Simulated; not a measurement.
# Charge state 0 of H_N in Be3N2 (P6_3/mmc), part 2 of 2

Aim: the structure, spin and electronic states of H_N in Be3N2 (P6_3/mmc) with charge 0. The model is a cell of 120 host atoms with 1 N taken out and 1 H put in.

Plane-wave PAW DFT, PBEsol and r2SCAN; relaxation and single points of a defect supercell.

So far: The starting structure; Geometry, PBEsol.

**2. Geometry, PBEsol (continued)**

Level of this step: plane-wave PAW DFT, PBEsol; relaxation of all atoms of a defect supercell.

Step by step:

```csv
step,energy less that of the first step (eV),largest force component (eV/Å)
1,0.0000,1.6060
2,-2.2891,1.0343
3,-3.1979,0.8170
4,-3.5779,0.4007
5,-3.4812,0.9587
6,-3.7446,0.1102
7,-3.7587,0.1421
8,-3.7802,0.4235
9,-3.8564,0.9164
10,-4.1572,1.4186
11,-4.4568,0.9871
12,-4.6293,0.3620
13,-4.6827,0.2500
14,-4.7025,0.1127
15,-4.6810,0.3969
16,-4.7119,0.0538
17,-4.7147,0.0207
18,-4.7150,0.0184
```

Relaxation steps 5, 15 were tried and not accepted.

The atoms that moved most (Å, from the sites as typed, ahead of the random displacement, the mean shift of all atoms taken out):

```csv
atom,dx,dy,dz,length
H112,0.000,0.846,0.459,0.963
Be42,0.088,-0.171,-0.037,0.196
Be70,-0.088,-0.171,-0.037,0.196
Be103,0.000,-0.069,0.174,0.187
Be101,0.000,0.172,0.071,0.186
Be94,-0.063,0.142,0.024,0.157
Be95,0.063,0.142,0.024,0.157
Be6,0.000,-0.136,-0.077,0.156
```

The largest force component ends at 0.0184 eV/Å, within the tolerance of 0.02 eV/Å. The energy fell by 4.72 eV, counted from the randomly displaced start.

Neighbours of H112 at the end:

```csv
atom,distance (Å)
Be101,1.498
Be94,1.521
Be95,1.521
Be106,2.133
N114,2.279
N113,2.279
N118,2.428
N119,2.428
```

**3. Levels and charges at this geometry**

The relaxed structure is kept and the sampling changed to a 2×2×2 shifted mesh. This run also reports how far each state near the gap is spread.

The sampling is now a 2×2×2 shifted mesh.

Input file q0.point/input.yaml:

```yaml
crystal:
  checkpoint: "../q0.relax_smeared.run"
  host: checkpoint
basis:
  ecutwfc: 420
  xc_grid: 2
hamiltonian:
  xc: pbesol
kpoints:
  mp_grid: { grid: [2, 2, 2], shift: [0.5, 0.5, 0.5] }
scf:
  occupations: { method: fermi_dirac, width: 0.01 }
  max_iter: 100
output:
  forces: true
  eigenvalues: true
  charged_corrections:
    epsilon: [4.54, 4.54, 5.47]
    static_epsilon: [11.71, 11.71, 32.82]
    defect_position: [0.5, 0.5, 0.5]
  eigenstates: { localisation: true }
  populations: true
  band_densities: [{ bands: [v1, v1] }, { bands: [c1, c1] }]
  write_density: true
  write_potential: true
  volumetric_format: npy
checkpoint:
  read: "../q0.relax_smeared.run"
  write: "../q0.point.run"
  compress: false
  write_wavefunctions: false
  write_every: 100000
```

Launch:

```
$ dft run input.yaml --threads 4 --pin off --max-ram 7536MiB --backend cpu --events-out ev --progress --plain --runs-dir out
```

Numbers of over 12 decimals in the logs are rounded to 6 here.

What it wrote:

```text
[...]
crystal.checkpoint: the structure is that of <dir>, a `relax` run, at its step 18: its result, under pbesol at a charge of 0 e; 120 atoms read, 0 with a starting moment; crystal.structure_sha256 for this input is
[...]
Crystal: 120 atoms, lattice volume = 812.349 Å³
Basis set: ecut = 420 eV, 15933 PW (Γ), exchange–correlation on 144×144×144 points (8 copies of the dense FFT grid, shifted against one another)
Bands: 310, of which v1, the nominal top of the filled ones, is band 190 counted from 1 (189 counted from 0)
Symmetry: 1 space group operations
[...]
k-points: 4 of 8 (time reversal used)
[...]
Stability of the state it starts from, as read at its close in the unpolarized treatment: not read negative (Ritz values of 1 − χ₀K, real part plus size of imaginary part, from 1.2 to 1.5, by its mixing steps under no symmetry)
[...]
iter 1 solved again at ethr=2.47e-7 eV; its pass at ethr=3.10e-3 eV (dr2=9.39e-4 eV) is discarded
[...]
SCF iter   6: F=-24438.003861 eV  HF=-24438.003861 eV  |F-HF|=2.04e-9  |Δ(HF+E_count)|=   9.60e-9  Δρ=5.27e-7  dr2=2.84e-9  ethr=9.31e-12  ⟨swp⟩=19.8  Hψ=9849  notcnv=0
SCF 1 converged in 6 iterations: F = -24438.003861 eV  dr2 = 2.84e-9
[...]
SCF converged after 6 iterations
Free energy (F): -24438.003861 eV
[...]
Internal energy: -24438.003861 eV  (E = F + TS)
E sigma→0 (E₀):  -24438.003861 eV
Fermi energy:    10.593398 eV
[...]
--- Forces (eV/Å), atoms counted from 1 ---
  atom   1  Be     0.00140261    -0.00339038     0.00013364
  atom   2  Be     0.00045117    -0.00328544    -0.00076261
  [... 3 atoms left out ...]
  atom   6  Be     0.00048390     0.00589628    -0.00920290
  [... 35 atoms left out ...]
  atom  42  Be     0.01247704     0.00466846    -0.00155426
  [... 27 atoms left out ...]
  atom  70  Be    -0.01253415     0.00486351    -0.00351764
  [... 12 atoms left out ...]
  atom  83  N     -0.00397593     0.00563364    -0.01027319
  [... 10 atoms left out ...]
  atom  94  Be     0.00918475     0.00079654    -0.00063190
  atom  95  Be    -0.01135356     0.00412370    -0.00411840
  [... 5 atoms left out ...]
  atom 101  Be     0.00065177    -0.02029712     0.01230561
  [... 1 atom left out ...]
  atom 103  Be     0.00094174    -0.01088444     0.01198014
  [... 2 atoms left out ...]
  atom 106  Be    -0.00139353     0.00951987     0.01382876
  [... 5 atoms left out ...]
  atom 112  H     -0.00018121     0.01646287     0.03217814
  [... 8 atoms left out ...]
  max |Σ_I F_I| component: 6.24e-5 eV/Å
--- Band table (eV) ---
[...]
[... further k-points left out ...]
--- Löwdin populations: 120 sites ---
  site symbol       q [e]
     0     Be      0.5211
     1     Be      0.5211
  [... 3 atoms left out ...]
     5     Be      0.6783
  [... 35 atoms left out ...]
    41     Be      0.7299
  [... 27 atoms left out ...]
    69     Be      0.7299
  [... 12 atoms left out ...]
    82      N      6.7530
  [... 10 atoms left out ...]
    93     Be      0.5177
    94     Be      0.5177
  [... 5 atoms left out ...]
   100     Be      0.5235
  [... 1 atom left out ...]
   102     Be      0.5660
  [... 2 atoms left out ...]
   105     Be      0.5207
  [... 5 atoms left out ...]
   111      H      1.6345
  [... 8 atoms left out ...]
  spilling = 0.050914 (of n_electrons = 380.000000)
--- Band densities, each state counted as filled ---
  window                                       electrons  max residual (eV)  cut levels
  bands: [v1, v1]                               2.000000             1.1e-9           0
  bands: [c1, c1]                               2.000000             1.8e-5           0
```

It took 1.8 min on 4 threads of Arm Neoverse V2, shared host; peak memory 4.6 GiB; 6.9 min of CPU time.

In the SCF lines HF is the Harris–Foulkes energy and dr2 the Hartree energy of the density residual, in eV; the loop may stop once dr2 is under the threshold and the program's other checks hold. Hψ counts applications of the Hamiltonian.

Under PBEsol at a 2×2×2 shifted mesh the largest force component on this structure is 0.04 eV/Å.

From eigenstates.tsv, first k-point; energies on the run's zero. The participation number counts the atoms that a state is spread over, of 120; bands count from 0.

```csv
spin,band,energy (eV),occupation,participation,largest share on,share
both,184,7.168,2.00,50.0,N57,0.05
both,185,7.223,2.00,62.7,N57,0.03
both,186,7.255,2.00,57.9,N56,0.03
both,187,7.255,2.00,57.7,N26,0.04
both,188,7.516,2.00,61.2,N26,0.03
both,189,9.552,2.00,12.2,Be42,0.15
both,190,11.819,0.00,22.9,Be6,0.10
both,191,11.925,0.00,23.1,Be94,0.09
both,192,12.159,0.00,106.3,Be42,0.02
both,193,12.202,0.00,84.7,Be107,0.02
both,194,12.366,0.00,79.7,Be47,0.03
```

Under PBEsol at the first k-point of a 2×2×2 shifted mesh, the highest filled state is spread over 12 of 120 atoms, and the lowest empty one, 2.27 eV above it, is spread over 23 of 120 atoms.

Valence electrons by atom (Löwdin), nearest atoms first, with the excess over far atoms of the same element, which can also hold differences between inequivalent host sites (the log counts sites from 0):

```csv
atom,distance from the centre (Å),electrons,excess
H112,0.96,1.634,-
Be70,1.84,0.730,0.210
Be42,1.84,0.730,0.210
Be6,1.90,0.678,0.158
Be95,1.93,0.518,-0.002
Be94,1.94,0.518,-0.002
Be101,1.94,0.523,0.003
Be103,2.25,0.566,0.046
```

Smooth density of the highest filled band in the ac plane at fractional y = 0.500, through the centre, with atoms of Be and N within 0.45 Å of it.

Ten steps, logarithmic in the rise over the least value, from '0' (0.00 Å⁻³) to '9' (0.13 Å⁻³), each cell a mean:
```
0000000000001220000000000000
0000000000000111100000000000
0000000000000111000111000000
0000000000001110001221000000
0000000000011110001321000000
0000000000001101234321000000
0000000000000001245310000000
0000000000111000013210000000
0000000002333101110110000000
0000000013555302332110000000
1100000025677521332000000000
2100011126888752111000000012
1000123326999875420000000012
0000124565899987531000000001
0000124564689987642000000000
0000113454367887531000000000
0000000147744665200000000000
0000012468975442100000000000
0000024687666654210000000000
0000124675244543210000000000
0000123554012221000000000000
0000012332000010000000000000
0000000100001442000000000000
0000000000002552000000000000
```
Columns run along a (9.8 Å), rows up along c (9.7 Å). Atoms in or near the plane, at fractional coordinates: Be at (0.33, 0.08), Be at (0.17, 0.58), Be at (0.17, 0.92), Be at (0.32, 0.42), Be at (0.00, 0.25), Be at (0.00, 0.75), N at (0.00, 0.00), N at (0.00, 0.50), N at (0.33, 0.25), N at (0.17, 0.75), Be at (0.83, 0.08), Be at (0.68, 0.58), Be at (0.67, 0.92), Be at (0.84, 0.42) and more.

Smooth density of the lowest empty band in the ac plane at fractional y = 0.500, through the centre, with atoms of Be and N within 0.45 Å of it.

Ten steps, logarithmic in the rise over the least value, from '_' (0.000 Å⁻³) to '@' (0.065 Å⁻³), each cell a mean:
```
==--..__....____..::....==####**--..::..::--------::..--
::..________....::::::::::--==::..::::--==++++++==--::..
..__....____..::::----------------::::++****++++====--..
::::....______....::--==++****++==----++****++====----::
--::....::..____....--==**####**++====****++==--::::::--
........::..________..::==++++====++****==::..______....
::..__..::::______..::--++####**==**%%##==::..........::
::::........__::--==++**%%@@@@%%**==++**++----::::::::--
........____::--==**##%%@@@@@@@@%%**----======------::::
______..__..::==++**%%%%@@@@@@%%%%##++--========----::__
--::__........--++**##%%%%%%########**------------::..::
++==....::::....==**####**++====******==::..::--::..::==
==--..::----::..::==****++++++**####**++--....::::..::==
....::::----::::::--**####%%%%%%%%%%##**==::..__..____..
....::------------::**##%%@@@@@@%%%%##++==--..____....__
::::::::::::----==--==**%%@@@@@@%%##++==--::..____....::
::::::......::==**##**==**%%%%##**==--::..____........::
....________..--**%%##==--++++==::..________..::..____..
::::........::--****====++####**==--..______..::::....::
----::::----==++**++----++**##**++--::......__......::::
::::----====++++**==::--====++++====--::::....____......
__..--====++++++++--::::::..::::--------::::..__________
--..::--========--..::..::====--::::--::::..________::--
==--..::----::..__......==**##**--..::..____..::::..::++
```
Columns run along a (9.8 Å), rows up along c (9.7 Å). Atoms in or near the plane, at fractional coordinates: Be at (0.33, 0.08), Be at (0.17, 0.58), Be at (0.17, 0.92), Be at (0.32, 0.42), Be at (0.00, 0.25), Be at (0.00, 0.75), N at (0.00, 0.00), N at (0.00, 0.50), N at (0.33, 0.25), N at (0.17, 0.75), Be at (0.83, 0.08), Be at (0.68, 0.58), Be at (0.67, 0.92), Be at (0.84, 0.42) and more.

Electrostatic potential energy in the ac plane at fractional y = 0.500, through the centre, with atoms of Be and N within 0.45 Å of it. With pseudopotentials it is smooth inside the atoms' cores, unlike the true potential.

Ten even steps from '0' (-46 eV) to '9' (12 eV), each cell a mean:
```
0487447899996103774478999972
7885115899999768841158999998
9986336899999999863368999999
8998778999999889987789999999
5787447999998556874479999986
1474004999996214740049999962
2575115999997325851159999973
6898668999998778986689999987
9997667999999999986578999999
9985115899999999862147999999
3685225899999999973248999985
0278668888999999987678888860
0489999865689999999998645762
7899999741379999999997302687
9999999853479999999998524799
8999999987888778999999877898
5799999963687335899999635886
1489999710166214899997101662
2589999830277547999998302773
6899999976799889999999867987
9999999875689999999998656899
9999999741269999999997303799
3699999741378547999997413784
0289888876786002888888767850
```
Columns run along a (9.8 Å; values clipped at the 3rd and 97th percentile), rows up along c (9.7 Å). Atoms in or near the plane, at fractional coordinates: Be at (0.33, 0.08), Be at (0.17, 0.58), Be at (0.17, 0.92), Be at (0.32, 0.42), Be at (0.00, 0.25), Be at (0.00, 0.75), N at (0.00, 0.00), N at (0.00, 0.50), N at (0.33, 0.25), N at (0.17, 0.75), Be at (0.83, 0.08), Be at (0.68, 0.58), Be at (0.67, 0.92), Be at (0.84, 0.42) and more.

**4. Levels and charges at this geometry, r2SCAN**

r2SCAN on the same structure is run to see how far the result rests on the functional, though not on the errors that semilocal functionals share; the sampling changes too, to one point at (¼, ¼, ¼), so differences hold both changes. This run also reports how far each state near the gap is spread.

The sampling is now one point at (¼, ¼, ¼).

q0.r2scan/input.yaml, as its differences from q0.point/input.yaml of step 3:

```diff
@@ -4,8 +4,8 @@
 basis:
-  ecutwfc: 420
+  ecutwfc: 500
   xc_grid: 2
 hamiltonian:
-  xc: pbesol
+  xc: r2scan
 kpoints:
-  mp_grid: { grid: [2, 2, 2], shift: [0.5, 0.5, 0.5] }
+  mp_grid: { grid: [1, 1, 1], shift: [0.25, 0.25, 0.25] }
 scf:
@@ -27,4 +27,3 @@
 checkpoint:
-  read: "../q0.relax_smeared.run"
-  write: "../q0.point.run"
+  write: "../q0.r2scan.run"
   compress: false
```

What it wrote:

```text
[...]
Crystal: 120 atoms, lattice volume = 812.349 Å³
Basis set: ecut = 500 eV, 20549 PW (Γ), exchange–correlation on 144×144×144 points (8 copies of the dense FFT grid, shifted against one another)
Bands: 310, of which v1, the nominal top of the filled ones, is band 190 counted from 1 (189 counted from 0)
Symmetry: 1 space group operations
[...]
k-points: 1
[...]
SCF iter   1: F=—  HF=-24951.476598 eV  |F-HF|=—  |Δ(HF+E_count)|=         —  Δρ=1.03e-2  dr2=1.30e0  dr2_τ=1.01e1  ethr=1.77e-3  ⟨swp⟩=7.0  Hψ=1764  notcnv=0  defer=93
[...]
SCF iter   9: F=-24958.738272 eV  HF=-24958.738272 eV  |F-HF|=8.95e-10  |Δ(HF+E_count)|=   2.02e-9  Δρ=1.07e-6  dr2=6.19e-9  dr2_τ=9.22e-10  ethr=2.63e-11  ⟨swp⟩=24.0  Hψ=3022  notcnv=0
SCF 1 converged in 9 iterations: F = -24958.738272 eV  dr2 = 6.19e-9
[...]
SCF converged after 9 iterations
Free energy (F): -24958.738272 eV
[...]
[... 5 atoms left out ...]
  atom 112  H     -0.00029660     0.10378732    -0.05395143
[...]
max |Σ_I F_I| component: 4.53e-2 eV/Å
--- Band table (eV) ---
[...]
--- Löwdin populations: 120 sites ---
  site symbol       q [e]
     0     Be      0.5051
     1     Be      0.5052
[...]
5     Be      0.6736
[...]
41     Be      0.7271
[...]
69     Be      0.7272
[...]
82      N      6.8100
[...]
93     Be      0.5009
    94     Be      0.5009
  [... 5 atoms left out ...]
   100     Be      0.5060
  [... 1 atom left out ...]
   102     Be      0.5522
  [... 2 atoms left out ...]
   105     Be      0.5018
  [... 5 atoms left out ...]
   111      H      1.6617
  [... 8 atoms left out ...]
  spilling = 0.047429 (of n_electrons = 380.000000)
--- Band densities, each state counted as filled ---
  window                                       electrons  max residual (eV)  cut levels
  bands: [v1, v1]                               2.000000            8.4e-10           0
  bands: [c1, c1]                               2.000000             1.7e-4           0
[key lines of the parts left out:]
Fermi energy:    10.988817 eV
```

Run time: 41 s. Hardware: 4 threads; peak memory 2.1 GiB.

Under r2SCAN at one point at (¼, ¼, ¼) the largest force component on this structure is 0.14 eV/Å, so it isn't at rest in these settings.

Under r2SCAN at one point at (¼, ¼, ¼), the highest filled state is spread over 12 of 120 atoms, and the lowest empty one, 2.72 eV above it, is spread over 21 of 120 atoms.

Smooth density of the highest filled band in the ac plane at fractional y = 0.500, through the centre, with atoms of Be and N within 0.45 Å of it.

Ten steps, logarithmic in the rise over the least value, from '_' (0.00 Å⁻³) to '@' (0.13 Å⁻³), each cell a mean:
```
__________________________..::__________________________
__________________________......________________________
____________________________..________....______________
__________________________..__________......____________
________________________....________..::::..____________
________________________....____..------::______________
________________________________..--++--________________
____________________......________..::::..______________
__________________..------..__......__..________________
________________..--++++++--__..----..__________________
::..____________..==**####++::..::--::________________..
::::______........**%%%%%%##++--....________________..::
..______..::----::**@@@@@@%%##**==::________________..::
________..::--++++++%%@@@@@@%%##++--..________________..
________..::--++**==**%%@@@@%%##**==::__________________
__________..::==++==--**##%%%%##++::..__________________
______________..==####====****++::______________________
__________..::==**%%@@##====--::..______________________
__________::==**%%##******++++==::..____________________
________..::==**##++::--======--::______________________
________..::--++++==....::::....________________________
__________..::----..____________________________________
________________________..--==::________________________
________________________::====::________________________
```
Columns run along a (9.8 Å), rows up along c (9.7 Å). Atoms in or near the plane, at fractional coordinates: Be at (0.33, 0.08), Be at (0.17, 0.58), Be at (0.17, 0.92), Be at (0.32, 0.42), Be at (0.00, 0.25), Be at (0.00, 0.75), N at (0.00, 0.00), N at (0.00, 0.50), N at (0.33, 0.25), N at (0.17, 0.75), Be at (0.83, 0.08), Be at (0.68, 0.58), Be at (0.67, 0.92), Be at (0.84, 0.42) and more.

From the caveats of place-levels on the PBEsol run of this state at a 2×2×2 shifted mesh, each cut to its opening words:

- charge 0: its displacements don't fall off away from the defect: farther atoms stand 0.015 Å off the host's places

**5. Outcome**

```yaml
charge: 0
total_moment: none, the run has no spin polarisation
energy_gained_in_the_first_finished_relaxation_of_this_state_as_set_up: 4.72 eV, from the randomly displaced start
largest_displacement_from_the_ideal_sites_pbesol: 0.96 Å
neighbours_of_h112_pbesol: Be 1.50, Be 1.52, Be 1.52, Be 2.13, N 2.28, N 2.28 Å
move_of_h112_off_its_site: 0.96 Å
highest_filled_state_at_the_first_k_point_pbesol_2x2x2_shifted_mesh: spread over 12 of 120 atoms
lowest_empty_state_at_the_first_k_point_pbesol_2x2x2_shifted_mesh: 2.27 eV above it, spread over 23 of 120 atoms
highest_filled_state_at_the_first_k_point_r2scan_one_point_at: spread over 12 of 120 atoms
lowest_empty_state_at_the_first_k_point_r2scan_one_point_at: 2.72 eV above it, spread over 21 of 120 atoms
```

**Reading.** At charge 0 the cell relaxes by 4.72 eV from its start (a figure that depends in part on that start) in its first finished relaxation; after the last one (PBEsol) atoms stand up to 0.96 Å from the ideal sites; at the first k-point (PBEsol, 2×2×2 shifted mesh) the highest filled state is spread over 12 of 120 atoms and the lowest empty one lies 2.27 eV above it. place-levels (PBEsol) holds charge 0 at 0 μB (lowest) and 2 μB (1.10 eV over the lowest), and puts (+1/0) at 2.15 eV (no change of the lowest state) and (0/−1) at 3.61 eV above the valence top, with a gap of 3.25 eV. The energy fell by 4.715 eV from the randomly displaced start; against the sites as typed, H112 ends farthest off, by 0.96 Å, once the mean shift is taken out. H112 ends 0.96 Å from where it was put, so the defect's name tells the start alone. Fixed occupations did not converge here, and a width of 0.01 eV did. Limits (PBEsol results): PBEsol makes the gap too small and tends to spread out bound carriers.

[Logs are printed without paths, hosts, clocks, repeated set-up lines and the standing remarks that a program may print on its own settings, such as how far it seeks lower states.]

[Hosts, paths, dates, database ids (printed as entryN), source tags and the programs' standing remarks are cut or masked in the printed files.]

[A defect's name tells the site on which it was built; relaxed atoms can leave that site.]

[For some hosts the program warned that the k-mesh of the response run may be too coarse for force constants and the static dielectric constant; such warnings are not shown here.]
